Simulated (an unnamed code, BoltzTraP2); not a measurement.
# Carriers in CdSe (Cadmoselite), part 3 of 3

Wanted: the gap, valleys, effective masses and constant-relaxation-time transport of CdSe (Cadmoselite).

unnamed code; DFT PBEsol, scalar-relativistic, plane waves, PAW.

So far, gap on the ground-state mesh (eV): step 2 (a first look on a coarse mesh) 0.577; step 3 (relaxing the atoms, k-mesh 9×9×6, smearing width 0.02 eV) 0.541; step 5 (k-mesh 9×9×6, smearing width 0.01 eV, other band count) 0.541. Also hole density-of-states mass at 300 K (m_e): step 6 (Boltzmann transport at constant relaxation time) 1.68.

The database entry behind the starting cell differs from later determinations by our own check (inner coordinate of an old entry), so it need not match the best structure at ambient conditions.

## Step 7: BoltzTraP2

A public code on the same bands checks the own sums.

This step: DFT PBEsol, scalar-relativistic, plane waves, PAW; rigid bands, constant relaxation time (BoltzTraP2 26.3.1).

On the command line:

```sh
$ btp2 -vv -n 4 interpolate -m 5 -e -0.1 -E 0.1 boltztrap.boltztrap
$ btp2 -vv -n 4 integrate interpolation.bt2 250:800:250
```

Numbers of over 12 decimals in the logs are rounded to 6 here.

The log of the run:

```text
[... loader messages cut ...]
INFO    │ successfully loaded a VASP calculation
INFO    │ Fermi energy: 0.280455
INFO    │ Number of independent second-order linear response tensors: 2
INFO    │ Nvalence (before BANDANA) = 72.0
INFO    │ BANDANA output
INFO    │ 31 0.113708 0.243088 True
INFO    │ 32 0.156476 0.255645 True
INFO    │ 33 0.179390 0.268559 True
INFO    │ 34 0.200236 0.270521 True
INFO    │ 35 0.205233 0.270521 True
INFO    │ 36 0.290385 0.426805 True
INFO    │ 37 0.347904 0.444331 True
INFO    │ Nvalence (after BANDANA chops off low and high lying bands) = 10.0
INFO    │ there are 185 irreducible k points in the input
INFO    │ 925 irreducible k points have been requested
INFO    │ 24 unique rotations
INFO    │ 22200 total k points in the sphere
INFO    │ 1137 irreducible k points have been generated
INFO    │ the interpolation took 0.143 s
INFO    │ about to save the results to <dir>
INFO    │ saving the results took 0.0451 s
INFO    │ successfully loaded a BT2 calculation
INFO    │ Fermi energy: 0.280455
INFO    │ sucessfully loaded interpolation.bt2
INFO    │ rebuilding the bands took 0.18 s
INFO    │ computing the DOS took 0.142 s
INFO    │ smoothing the DOS took 0.000601 s
INFO    │ Temperatures: [250. 500. 750.]
INFO    │ Fermi level from DFT: 0.280455
INFO    │ Refined Fermi level: 0.280341
INFO    │ Intrinsic chemical potential for each T: [0.28034114 0.28034114 0.2861607 ]
INFO    │ Chemical potentials: [0.13593529 0.13633092 0.13672655 0.13712219 0.13751782 0.13791345
INFO    │  ...
INFO    │ computing the FD moments took 0.198 s
INFO    │ trace output file: interpolation.trace
INFO    │ conductivity/seebeck output file: interpolation.condtens
INFO    │ Hall coefficient output file: interpolation.halltens
INFO    │ JSON output file: interpolation.btj
```

It took 3.6 s on 4 threads of Arm Neoverse V2, shared host; peak memory 0.72 GiB.

Resolved: 1.6 or more steps of the interpolation mesh to the thermal or Fermi wavevector, and some 400 points in the thermal shell; interpolated between the rows of .condtens and .halltens to the stated doping; y agrees with x. Transport, by row:

```tsv
T (K)	doping (cm^-3, + holes)	mu - E_VBM (eV)	S x (uV/K)	S z (uV/K)	sigma/tau x (1/(Ω m s))	sigma/tau z (1/(Ω m s))	kappa_e/tau x (W/(m K s))	kappa_e/tau z (W/(m K s))	R_H xyz, B along z (cm³/C)	resolved by the mesh
250	-1.00e21	2.092	-12.5	-18	5.51e19	6.34e19	3.81e14	3.76e14	-0.00687	yes
250	-3.00e20	1.55	-3.1	-25.1	3.16e19	3.67e19	1.57e14	1.66e14	-0.0192	no
250	-1.00e20	1.183	38.2	31.6	1.22e19	1.37e19	9.15e13	9.51e13	-0.0753	no
250	-3.00e19	0.919	-89.3	-38.4	5.77e18	5.54e18	3.38e13	5.05e13	-0.227	no
250	-1.00e19	0.7522	-63.8	-96.6	2.79e18	1.29e18	1.83e13	2.22e13	-0.633	no
250	-1.00e18	0.5916	-156	-191.6	5.01e17	4.22e17	1.13e12	1.42e12	-4.61	no
250	1.00e18	0.0811	533.9	538.4	2.77e16	1.97e16	1.28e11	1.09e11	9.29	yes
250	1.00e19	0.0297	336.5	343.4	2.79e17	1.96e17	1.30e12	1.09e12	0.925	yes
250	3.00e19	0.002	244.6	255.4	8.40e17	5.91e17	4.04e12	3.31e12	0.305	yes
250	1.00e20	-0.0363	153.2	168.7	2.75e18	2.00e18	1.43e13	1.15e13	0.0907	no
250	3.00e20	-0.0893	94.7	109.3	7.72e18	6.24e18	4.42e13	3.78e13	0.0339	yes
250	1.00e21	-0.1912	51.7	53.3	2.50e19	2.47e19	1.42e14	1.32e14	0.00996	yes
500	-1.00e21	2.085	-16.9	-12.8	5.88e19	6.25e19	7.78e14	7.62e14	-0.00646	yes
500	-3.00e20	1.547	-17.5	-20.6	2.91e19	3.27e19	3.45e14	3.77e14	-0.0208	yes
500	-1.00e20	1.183	-21.2	-22.5	1.39e19	1.53e19	1.81e14	2.07e14	-0.0651	no
500	-3.00e19	0.9065	-59.6	-33	6.08e18	6.70e18	7.48e13	8.46e13	-0.218	no
500	-1.00e19	0.7384	-85	-95.2	2.77e18	2.50e18	2.87e13	3.69e13	-0.628	no
500	-1.00e18	0.5534	-228	-240.2	3.54e17	3.61e17	2.84e12	2.42e12	-6.11	no
500	1.00e18	0.208	623.7	640.9	2.66e16	2.12e16	4.38e11	4.10e11	8.84	yes
500	1.00e19	0.1077	434.9	454.5	2.64e17	2.11e17	2.63e12	2.30e12	0.943	yes
500	3.00e19	0.058	342.1	361.8	7.91e17	6.34e17	7.87e12	6.88e12	0.315	yes
500	1.00e20	-0.0017	244.4	263.8	2.61e18	2.14e18	2.64e13	2.31e13	0.0949	yes
500	3.00e20	-0.0699	165.1	181.8	7.62e18	6.65e18	7.97e13	7.07e13	0.032	yes
500	1.00e21	-0.1831	94	100.7	2.46e19	2.38e19	2.66e14	2.57e14	0.00985	yes
750	-1.00e21	2.075	-28.1	-17.3	5.99e19	6.20e19	1.19e15	1.12e15	-0.00646	yes
750	-3.00e20	1.54	-29.2	-28.9	2.86e19	3.19e19	5.17e14	5.75e14	-0.0211	yes
750	-1.00e20	1.175	-42.2	-43.5	1.40e19	1.56e19	2.56e14	2.84e14	-0.064	no
750	-3.00e19	0.8931	-72.8	-66.1	6.06e18	6.60e18	1.05e14	1.15e14	-0.218	no
750	-1.00e19	0.7192	-116.6	-123.2	2.59e18	2.64e18	3.98e13	4.42e13	-0.648	no
750	-1.00e18	0.5093	-265.7	-269.8	3.41e17	3.54e17	6.87e12	6.66e12	-5.8	no
750	1.00e18	0.3482	63.7	21.7	6.09e16	5.80e16	1.60e13	1.55e13	-15.9	yes
750	1.00e19	0.2051	478.6	493.3	2.59e17	2.26e17	7.35e12	7.20e12	0.82	yes
750	3.00e19	0.1324	399.5	416.8	7.64e17	6.69e17	1.24e13	1.13e13	0.314	yes
750	1.00e20	0.0486	300.5	317.3	2.53e18	2.24e18	3.75e13	3.40e13	0.096	yes
750	3.00e20	-0.0387	214.1	228.4	7.48e18	6.86e18	1.12e14	1.03e14	0.0322	yes
750	1.00e21	-0.1679	130.6	138.6	2.42e19	2.37e19	3.79e14	3.63e14	0.00981	yes
```

## Step 8: Summary of results

```yaml
gap: 0.540 eV, direct
valence_band_maximum: Γ
conduction_band_minimum: Γ
electron_masses_m: 0.0535, 0.0552, 0.0552
hole_masses_along_100_from_the_top_branch_down_m: 1.42, 0.0579, 0.554
hole_masses_along_001_from_the_top_branch_down_m: 1.45, 1.45, 0.0521
seebeck_coefficient_at_300_k_p_type_1e19_cm_minus3_x_y_z: 359, 359, 376 µV/K
```

CdSe (Cadmoselite) has a direct gap of 0.54 eV at this level, from Γ to Γ, with conductivity masses of 0.055 mₑ (from the curvature) for electrons and 1.1 mₑ (thermal average) for holes. The conduction valley is nearly isotropic. It turns non-parabolic quickly (1.7 per eV), so the mass rises with filling. The valence top is 2-fold degenerate, so holes have several branches whose masses depend on direction. At 1e20 cm⁻³ and 300 K the power factor over τ is larger for holes, by a factor of 20; equal relaxation times are assumed, which favours heavy bands. At low doping and high temperature, carriers excited across this gap cut the Seebeck coefficient and raise the Lorenz number. In a two-band k·p picture mₑ/m* = 1 + E_P/E_g, which gives a Kane energy of 9 eV: the mass scales with the gap, so a level that opens the gap makes the electrons heavier. Between 1e17 and 1e18 cm⁻³ the Seebeck coefficient of holes falls by 198 µV/K, the (k/e) ln 10 = 198 µV/K a decade of a non-degenerate gas. Semilocal functionals usually give gaps that are too small, and light masses that are too light along with them. Spin–orbit coupling is left out, which can shift and split bands of the heavier elements.

[Launcher and loader lines and one remark on files are left out of these logs.]

[Logs are printed without paths, hosts, clocks, repeated set-up lines and the standing remarks that a program may print on its own settings, such as how far it seeks lower states.]

[Hosts, paths, dates, database ids (printed as entryN), source tags and the programs' standing remarks are cut or masked in the printed files.]
